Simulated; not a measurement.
ReSe2 (layers cut from the bulk crystal), computed twice by G0W0.

The cell holds 12 atoms: 8 Se and 4 Re. Cell: a = 6.517 Å, b = 6.706 Å, c = 30.800 Å, α = 90.0°, β = 90.0°, γ = 119.8°. It derives from ReSe2. Vacuum lies along c.

```xyz
12
Lattice="6.5169 -0.0688 0.0000 -3.2677 5.8562 0.0000 0.0000 0.0000 30.8000" Properties=species:S:1:pos:R:3
Se    5.2708    1.8995   13.7219
Se    1.9030    2.2381   13.5114
Se    3.6673    4.8898   14.1497
Se    0.2518    5.1288   13.9724
Re    0.5524    1.3567   15.3790
Re    3.3813    1.4878   15.3357
Re   -1.0757    3.6480   15.4643
Re    1.7532    3.7791   15.4210
Se    5.1551    0.1772   16.6503
Se    2.0538    0.0070   16.8276
Se    0.4026    2.8977   17.2886
Se    3.5517    3.1675   17.0781
```

The structure was relaxed with PBEsol-D3(BJ). The runs that relaxed it are not among those shown. Spin-orbit coupling is left out unless a run names it.

The first (start PBEsol, 2×2×1 mesh, 938 empty bands, screening to 50 eV, PAW set soft_1 files; 4 threads of Arm Neoverse V2, shared host) gave, on its mesh: starting gap 1.32 eV, G0W0 gap 1.92 eV, mean of 1 + 4πα/V (set by the cell height) 3.17, 15 min.

The second gave: starting gap 1.32 eV, G0W0 gap 1.86 eV, mean of 1 + 4πα/V (set by the cell height) 3.19, 3.3 min.

**Question.** What was changed in the input? Choose among start, files, mesh, bands and cutoff, frequency model or another key.

Changed: empty bands from 938 to 393 and screening cutoff (eV) from 50.0 to 28. The starting gap stayed, which rules out the functional and points to the GW step. Other changes could give like numbers; this is the one that was made.

Limits: not at the basis limit; coarse mesh for a sheet; no spin polarisation; d states lean on the start; no spin-orbit coupling.

[Paths, hosts, dates, memory and timing lines, banners, echoed tables and standing remarks are left out of the program output.]

[Logs are printed without paths, hosts, clocks, repeated set-up lines and the standing remarks that a program may print on its own settings, such as how far it seeks lower states.]

[Runs of the session that timed out or met a known fault of the program may be left out.]

[Cells called generated may have been cut or substituted from an entry of the Crystallography Open Database or the Materials Project.]

[Hosts, paths, dates, database ids (printed as entryN), source tags and the programs' standing remarks are cut or masked in the printed files.]
